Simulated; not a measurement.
# NMR shift of metallic Cu3Au (Auricupride) from a Zeeman field

Aim: the contact shift that conduction electrons give to the nuclei of Cu3Au (Auricupride), and how far it is converged.

Program: an electronic-structure code. Level of theory: DFT, PBE, plane-wave PAW, default files (PAW set soft_2), collinear spin, scalar-relativistic. Results are calculated unless marked as measured.

## (1) The structure

It takes space group Pm-3m (No. 221, cubic). Conventional cell: a = 3.740 Å, b = 3.740 Å, c = 3.740 Å, α = 90.00°, β = 90.00°, γ = 90.00°. Nearest to Au lie 12 Cu at 2.64 Å. Nearest to Cu lie 8 Cu at 2.64 Å and 4 Au at 2.64 Å. Farther neighbours are not listed.

Structure file:

```cif
data_structure
_symmetry_space_group_name_H-M 'P 1'
_symmetry_Int_Tables_number 1
_cell_length_a 3.7400
_cell_length_b 3.7400
_cell_length_c 3.7400
_cell_angle_alpha 90.000
_cell_angle_beta 90.000
_cell_angle_gamma 90.000
_cell_volume 52.31
loop_
_atom_site_label
_atom_site_type_symbol
_atom_site_fract_x
_atom_site_fract_y
_atom_site_fract_z
_atom_site_occupancy
Au1 Au 0.00000 0.00000 0.00000 1
Cu2 Cu 0.50000 0.50000 0.00000 1
Cu3 Cu 0.50000 0.00000 0.50000 1
Cu4 Cu 0.00000 0.50000 0.50000 1
```

The cell is an entry of the Crystallography Open Database; it need not be the form that is stable at ambient conditions.

## (2) Applying a field to the spins

A field acting on the spins alone polarises the electrons at the Fermi level, and through exchange the cores. The spin density that this leaves at a nucleus gives the contact field (2μ₀/3) μB ρ_s, and its ratio to B is the isotropic contact shift K; the spin-dipolar anisotropy is not included. The field, 300 T, is far above laboratory fields so that the moment stands clear of numerical noise; it splits the spins by 35 meV, against a smearing of 70 meV. The net moment comes from states near the Fermi level, so the mesh must be dense.

Contents of input.yaml:

```yaml
crystal:
  lattice:
    - [3.74, 0.0, 0.0]
    - [0.0, 3.74, 0.0]
    - [0.0, 0.0, 3.74]
  atoms:
    - { symbol: Au, position: [0.0, 0.0, 0.0] }
    - { symbol: Cu, position: [0.5, 0.5, 0.0] }
    - { symbol: Cu, position: [0.5, 0.0, 0.5] }
    - { symbol: Cu, position: [0.0, 0.5, 0.5] }
kpoints:
  mp_grid: { grid: [12, 12, 12] }
scf:
  lower_state_search: "off"
  occupations: { method: fermi_dirac, width: 0.07 }
  convergence: { dr2_threshold: 1.0e-10 }
hamiltonian:
  xc: pbe
output:
  efg:
    contact_densities: true
    quadrupole_moments_barn: { Au: 0.547, Cu: -0.22 }
  forces: false
  dos: { de: 0.02 }
  write_density: true
  write_potential: true
  elf: true
  volumetric_format: npy
magnetization:
  spin_polarized: true
  magnetic_field: 300
```

Command:

```bash
dft run input.yaml --threads 4 --pin off --max-ram 8192MiB --backend cpu --events-out ev --progress --plain --runs-dir out
```

Numbers of over 12 decimals in the logs are rounded to 6 here.

Log:

```text
[a pick of lines, long numbers rounded; other set-up, energy and force rows are left out]
Functional definition: PBE
Basis set: ecut = 420 eV, 1021 PW (Γ)
Symmetry: 48 space group operations
k-points: 84 of 1728
SCF iter   1: F=—  HF=-33030.577931 eV  |F-HF|=—  |Δ(HF+E_count)|=         —  Δρ=9.41e-2 (↑9.37e-2 ↓9.41e-2)  dr2=3.10e1  dr2_m=4.27e-5  M=0.017 μB ∫|m|=0.017 μB  β_m=1.00  ethr=3.10e-3  ⟨swp⟩=5.4  Hψ=24753  notcnv=0  defer=111
preconditioner: auto → Kerker (q_TF=auto, 2.904 Å⁻¹)  [metal: Δε(μ)=0.026 eV  Ē_g=10.387 eV  σ=0.070 eV  W_gap=0.09  n_scr=18 (ndim 8)  ℏωp=34.1 eV  f_vac=0.000  D(μ)=0.99/eV (n_scr^D=6)]
SCF iter   2: F=—  HF=-33026.454049 eV  |F-HF|=—  |Δ(HF+E_count)|=    4.12e0  Δρ=4.79e-2 (↑4.79e-2 ↓4.78e-2)  dr2=7.38e0  dr2_m=2.50e-6  M=0.016 μB ∫|m|=0.016 μB  β_m=0.30  ethr=3.10e-3  ⟨swp⟩=2.4  Hψ=15413  notcnv=0  defer=358
SCF iter   3: F=—  HF=-33023.510776 eV  |F-HF|=—  |Δ(HF+E_count)|=    2.94e0  Δρ=5.57e-2 (↑2.96e-2 ↓5.57e-2)  dr2=8.34e-1  dr2_m=7.44e-1  M=1.927 μB ∫|m|=1.927 μB  ethr=3.10e-3  ⟨swp⟩=2.3  Hψ=13666  notcnv=0  defer=368
SCF iter   4: F=—  HF=-33024.913511 eV  |F-HF|=—  |Δ(HF+E_count)|=         —  Δρ=4.37e-2 (↑4.37e-2 ↓3.32e-2)  dr2=5.61e-1  dr2_m=6.25e-1  M=0.200 μB ∫|m|=0.200 μB  β_m=0.30  ethr=1.10e-3  ⟨swp⟩=2.0  Hψ=8515  notcnv=0  defer=361
SCF iter   5: F=—  HF=-33024.964017 eV  |F-HF|=—  |Δ(HF+E_count)|=   5.05e-2  Δρ=3.46e-2 (↑3.46e-2 ↓2.20e-2)  dr2=3.67e-1  dr2_m=3.24e-1  M=0.155 μB ∫|m|=0.155 μB  β_m=0.30  ethr=7.39e-4  ⟨swp⟩=2.0  Hψ=8241  notcnv=0  defer=361
SCF iter   6: F=—  HF=-33024.963744 eV  |F-HF|=—  |Δ(HF+E_count)|=   2.73e-4  Δρ=2.06e-2 (↑1.77e-2 ↓2.06e-2)  dr2=3.36e-2  dr2_m=1.69e-1  M=0.120 μB ∫|m|=0.120 μB  β_m=0.30  ethr=4.83e-4  ⟨swp⟩=2.3  Hψ=15864  notcnv=0  defer=374
SCF iter   7: F=—  HF=-33024.974957 eV  |F-HF|=—  |Δ(HF+E_count)|=   1.12e-2  Δρ=1.46e-2 (↑1.32e-2 ↓1.46e-2)  dr2=1.68e-2  dr2_m=8.91e-2  M=0.093 μB ∫|m|=0.093 μB  β_m=0.30  ethr=4.42e-5  ⟨swp⟩=2.0  Hψ=14161  notcnv=0  defer=374
SCF iter   8: F=—  HF=-33024.984766 eV  |F-HF|=—  |Δ(HF+E_count)|=   9.81e-3  Δρ=1.20e-2 (↑8.18e-3 ↓1.20e-2)  dr2=9.02e-3  dr2_m=4.72e-2  M=0.073 μB ∫|m|=0.073 μB  β_m=0.30  ethr=2.21e-5  ⟨swp⟩=2.0  Hψ=14151  notcnv=0  defer=374
SCF iter   9: F=—  HF=-33024.997050 eV  |F-HF|=—  |Δ(HF+E_count)|=         —  Δρ=1.94e-3 (↑1.94e-3 ↓1.47e-3)  dr2=4.37e-3  dr2_m=5.89e-5  M=0.018 μB ∫|m|=0.018 μB  β_m=0.30  ethr=1.19e-5  ⟨swp⟩=4.8  Hψ=15808  notcnv=0  defer=181
SCF iter  10: F=—  HF=-33024.997168 eV  |F-HF|=—  |Δ(HF+E_count)|=   1.18e-4  Δρ=1.49e-3 (↑1.49e-3 ↓1.14e-3)  dr2=2.86e-3  dr2_m=3.11e-5  M=0.019 μB ∫|m|=0.019 μB  β_m=0.65  ethr=5.74e-6  ⟨swp⟩=1.0  Hψ=9072  notcnv=0  defer=177
SCF iter  11: F=—  HF=-33024.996618 eV  |F-HF|=—  |Δ(HF+E_count)|=   5.50e-4  Δρ=4.91e-4 (↑4.91e-4 ↓4.83e-4)  dr2=2.74e-4  dr2_m=2.08e-8  M=0.021 μB ∫|m|=0.021 μB  β_m=0.82  ethr=3.76e-6  ⟨swp⟩=2.6  Hψ=10881  notcnv=0  defer=177
SCF iter  12: F=—  HF=-33024.996732 eV  |F-HF|=—  |Δ(HF+E_count)|=   1.14e-4  Δρ=3.65e-4 (↑3.65e-4 ↓3.62e-4)  dr2=2.42e-4  dr2_m=5.86e-9  M=0.020 μB ∫|m|=0.020 μB  β_m=0.82  ethr=3.60e-7  ⟨swp⟩=2.0  Hψ=13744  notcnv=0  defer=177
SCF iter  13: F=—  HF=-33024.996660 eV  |F-HF|=—  |Δ(HF+E_count)|=   7.21e-5  Δρ=1.30e-4 (↑1.22e-4 ↓1.30e-4)  dr2=3.45e-5  dr2_m=1.63e-8  M=0.021 μB ∫|m|=0.021 μB  β_m=0.89  ethr=3.18e-7  ⟨swp⟩=2.2  Hψ=11115  notcnv=0  defer=177
SCF iter  14: F=—  HF=-33024.996641 eV  |F-HF|=—  |Δ(HF+E_count)|=   1.86e-5  Δρ=4.62e-5 (↑4.62e-5 ↓4.52e-5)  dr2=5.38e-6  dr2_m=3.40e-10  M=0.021 μB ∫|m|=0.021 μB  β_m=0.95  ethr=4.54e-8  ⟨swp⟩=2.0  Hψ=9781  notcnv=0  defer=177
SCF iter  15: F=—  HF=-33024.996641 eV  |F-HF|=—  |Δ(HF+E_count)|=   1.57e-7  Δρ=1.55e-5 (↑1.55e-5 ↓1.50e-5)  dr2=3.83e-7  dr2_m=6.63e-11  M=0.021 μB ∫|m|=0.021 μB  β_m=0.97  ethr=7.07e-9  ⟨swp⟩=2.0  Hψ=9563  notcnv=0  defer=177
SCF iter  16: F=—  HF=-33024.996641 eV  |F-HF|=—  |Δ(HF+E_count)|=   9.24e-8  Δρ=2.47e-6 (↑2.28e-6 ↓2.47e-6)  dr2=1.10e-8  dr2_m=5.60e-12  M=0.021 μB ∫|m|=0.021 μB  β_m=0.91  ethr=5.04e-10  ⟨swp⟩=2.0  Hψ=11309  notcnv=0  defer=177
SCF iter  17: F=—  HF=-33024.996641 eV  |F-HF|=—  |Δ(HF+E_count)|=  6.98e-10  Δρ=6.66e-7 (↑5.90e-7 ↓6.66e-7)  dr2=6.07e-10  dr2_m=1.06e-12  M=0.021 μB ∫|m|=0.021 μB  β_m=0.96  ethr=1.44e-11  ⟨swp⟩=2.0  Hψ=13164  notcnv=0  defer=177
SCF iter  18: F=-33024.996641 eV  HF=-33024.996641 eV  |F-HF|=2.91e-11  |Δ(HF+E_count)|=  4.37e-11  Δρ=1.30e-7 (↑1.15e-7 ↓1.30e-7)  dr2=3.43e-11  dr2_m=1.40e-13  M=0.021 μB ∫|m|=0.021 μB  ethr=1.00e-12  ⟨swp⟩=6.1  Hψ=24511  notcnv=0
SCF converged after 18 iterations
Magnetization: 0.0206 μB (38.0103 up, 37.9897 down)
Absolute magnetization: 0.0206 μB (∫|ρ↑−ρ↓|, with the PAW one-centre terms)
Per-site moments (μB) at R_I (Å): [(0.00376874, 1.090889), (0.00382768, 1.090889), (0.00382768, 1.090889), (0.00382768, 1.090889)]
Free energy (F): -33024.996641 eV
Fermi energy:    18.247364 eV
--- PAW observables at the nuclei: V_zz in 10²¹ V/m², potentials from the cell's mean, atoms counted from 1 ---
  atom   1  Au V_zz =    +0.000000   η = 0.0000   by run symmetry: forbidden   C_q = +0.0000 MHz
            electrostatic potential = -16456.986025 V   contact ρ = 13078704.473228 e/Å³   contact ρ_s (e/Å³): all electrons +0.498600, valence +0.508653
  atom   2  Cu V_zz =    +1.512111   η = 0.0000   by run symmetry: allowed   C_q = -8.0438 MHz
            electrostatic potential = -3764.903769 V   contact ρ = 147557.175631 e/Å³   contact ρ_s (e/Å³): all electrons +0.046769, valence +0.053659
  atom   3  Cu V_zz =    +1.512111   η = 0.0000   by run symmetry: allowed   C_q = -8.0438 MHz
            electrostatic potential = -3764.903769 V   contact ρ = 147557.175631 e/Å³   contact ρ_s (e/Å³): all electrons +0.046769, valence +0.053659
  atom   4  Cu V_zz =    +1.512111   η = 0.0000   by run symmetry: allowed   C_q = -8.0438 MHz
            electrostatic potential = -3764.903769 V   contact ρ = 147557.175631 e/Å³   contact ρ_s (e/Å³): all electrons +0.046769, valence +0.053659
--- Band table (eV; the first three rows and the last of 168) ---
  k-point 0 ↑: bands = ["-94.2460", "-94.2376", "-94.2376", "-87.8641", "-51.6463", "-51.6463", "-51.6463", "-51.6192", "-51.6192", "-51.6192", "-51.5966", "-51.5966", "-51.5966", "-39.2876", "-39.2876", "-39.2876", "8.4519", "11.7352", "11.7352", "12.5758", "12.5758", "12.5758", "13.5946", "15.0606", "15.0606", "15.0606", "15.9311", "15.9311", "16.5291", "16.5713", "16.5713", "16.6804", "16.6804", "16.6804", "16.8237", "16.8237", "16.8237", "19.4085", "19.4085", "19.4085", "24.2307", "25.7503", "25.7503", "29.1882", "29.1882", "29.1882"]
  k-point 1 ↑: bands = ["-94.2459", "-94.2378", "-94.2376", "-87.8641", "-51.6458", "-51.6458", "-51.6455", "-51.6193", "-51.6193", "-51.6192", "-51.5974", "-51.5969", "-51.5969", "-39.2879", "-39.2876", "-39.2876", "8.5363", "11.7672", "11.7765", "12.5933", "12.5963", "12.5963", "13.6153", "15.0375", "15.0772", "15.0772", "15.9022", "15.9413", "16.5053", "16.5349", "16.5514", "16.5577", "16.5577", "16.6804", "16.7168", "16.7168", "16.8235", "18.9118", "19.6793", "19.6793", "24.4667", "25.7202", "26.1698", "29.0464", "29.1373", "29.1373"]
  k-point 2 ↑: bands = ["-94.2455", "-94.2381", "-94.2376", "-87.8641", "-51.6444", "-51.6444", "-51.6431", "-51.6197", "-51.6197", "-51.6193", "-51.5998", "-51.5979", "-51.5979", "-39.2887", "-39.2876", "-39.2876", "8.7859", "11.8576", "11.8877", "12.6428", "12.6562", "12.6562", "13.6732", "14.9730", "15.1241", "15.1241", "15.8147", "15.9710", "16.1679", "16.1679", "16.4192", "16.4293", "16.5124", "16.5824", "16.5824", "16.6806", "16.8231", "17.8454", "20.3379", "20.3379", "24.7478", "25.6337", "27.4237", "28.7127", "28.7315", "28.7315"]
  k-point 83 ↓: bands = ["-94.2025", "-94.2025", "-94.2025", "-87.8275", "-51.6200", "-51.6056", "-51.6056", "-51.6056", "-51.5642", "-51.5642", "-51.5642", "-51.5591", "-51.5591", "-39.2539", "-39.2539", "-39.2539", "11.7178", "11.7178", "11.7178", "12.8689", "13.7693", "13.7693", "15.0268", "15.0268", "15.0268", "15.3133", "15.3133", "15.3133", "16.5880", "16.5880", "16.5880", "16.6098", "16.6098", "16.6443", "16.6443", "16.6443", "17.0908", "17.1273", "17.1273", "17.1273", "20.7488", "22.3866", "22.3866", "22.3866", "36.4208", "36.4208"]
```

Elapsed: 7.6 s, on 4 threads of INTEL XEON PLATINUM 8581C at 2.10GHz (Emerald Rapids), shared host; peak memory 0.69 GiB; 23 s of CPU time.

The moment is 0.0206 μB a cell, a spin susceptibility of 9.57 × 10⁻⁶ emu per mole of atoms. With 7.769 T for 1 e/Å³:

| site | nucleus | contact shift (ppm) | from valence states | rest (mostly cores) |
| --- | --- | --- | --- | --- |
| Au | 197Au | 12900 | 13200 | -260 |
| Cu | 63Cu | 1210 | 1390 | -178 |

The split depends on the files: semicore shells that they treat as valence count in the first part.

## (3) Is the response linear?

The shift is a ratio that holds only while the moment grows in step with the field, so the field is doubled.

Changes to input.yaml since step 2:

```diff
@@ -23,9 +23,4 @@
   forces: false
-  dos: { de: 0.02 }
-  write_density: true
-  write_potential: true
-  elf: true
-  volumetric_format: npy
 magnetization:
   spin_polarized: true
-  magnetic_field: 300
+  magnetic_field: 600
```

Log:

```text
[a pick of lines, long numbers rounded; other set-up, energy and force rows are left out]
[...]
Basis set: ecut = 420 eV, 1021 PW (Γ)
[... 1 set-up line as in the run before ...]
k-points: 84 of 1728
[...]
SCF converged after 20 iterations
Magnetization: 0.0413 μB (38.0206 up, 37.9794 down)
Absolute magnetization: 0.0413 μB (∫|ρ↑−ρ↓|, with the PAW one-centre terms)
Per-site moments (μB) at R_I (Å): [(0.00757038, 1.090889), (0.00769243, 1.090889), (0.00769243, 1.090889), (0.00769243, 1.090889)]
Free energy (F): -33024.997178 eV
Fermi energy:    18.246688 eV
[...]
atom   1  Au V_zz =    +0.000000   η = 0.0000   by run symmetry: forbidden   C_q = +0.0000 MHz
[...]
atom   2  Cu V_zz =    +1.513773   η = 0.0000   by run symmetry: allowed   C_q = -8.0526 MHz
[...]
atom   3  Cu V_zz =    +1.513773   η = 0.0000   by run symmetry: allowed   C_q = -8.0526 MHz
[...]
atom   4  Cu V_zz =    +1.513773   η = 0.0000   by run symmetry: allowed   C_q = -8.0526 MHz
[...]
```

Wall time 6.1 s (4 threads); peak memory 0.64 GiB; 22 s of CPU time.

The moment goes from 0.0206 to 0.0413 μB, a factor of 2.01, and the shift of Au from 12900 to 13000 ppm. The response is linear on all sites, to 3 % of the larger of shift and valence part or 3 ppm; the largest move is +61 ppm, on Au.

## (4) How settled the numbers are

Each row names what differs in the settings from the first run, the PAW files staying the same unless named (PBE, default files (PAW set soft_2), mesh 12×12×12, fermi dirac smearing of 0.07 eV, cutoff 420 eV, 300 T). Shifts in ppm; times on 4 threads of INTEL XEON PLATINUM 8581C at 2.10GHz (Emerald Rapids), shared host.

| run | time | χ_s (10⁻⁶ emu/mol) | Au | Cu |
| --- | --- | --- | --- | --- |
| first run | 7.6 s | 9.57 | 12900 | 1210 |
| 100 T | 5.7 s | 9.55 | 12900 | 1210 |
| mesh 8×8×8 | 3.2 s | 13.9 | 17500 | 1450 |
| fermi dirac 0.05 eV | 5.9 s | 8.58 | 11500 | 1110 |

## (5) What came out

| Item | Value |
| --- | --- |
| 197Au contact shift | 12900 ppm |
| 63Cu contact shift | 1210 ppm |
| spin susceptibility | 9.57 × 10⁻⁶ emu per mole of atoms |

**Reading.** The spin part of the Knight shift is 12900 ppm on Au and 1210 ppm on Cu in the first run. For its size, with shifts under 60 ppm counted as 60, Au moves most with the settings. No row of the table has a finer mesh on this cell, so the value may still hold a sampling error; the coarser mesh 8×8×8 differs by +35 % on Au. Narrowing the smearing to 0.05 eV on the same mesh changes the shift of Au by -11 %; a narrower smearing also needs a finer mesh, so this mixes a real change with noise. Over the rows of this table on the first cell the shift spans 11500 to 17500 ppm on Au and 1110 to 1450 ppm on Cu. 1 further run of this session (failed, refused or on trial settings) is not shown. The orbital shift is left out; on d- and f-block metals such as Au and Cu it can be large. Spin-orbit coupling is missing.

[Logs are printed without paths, hosts, clocks, repeated set-up lines and the standing remarks that a program may print on its own settings, such as how far it seeks lower states.]

[Hosts, paths, dates, database ids (printed as entryN), source tags and the programs' standing remarks are cut or masked in the printed files.]
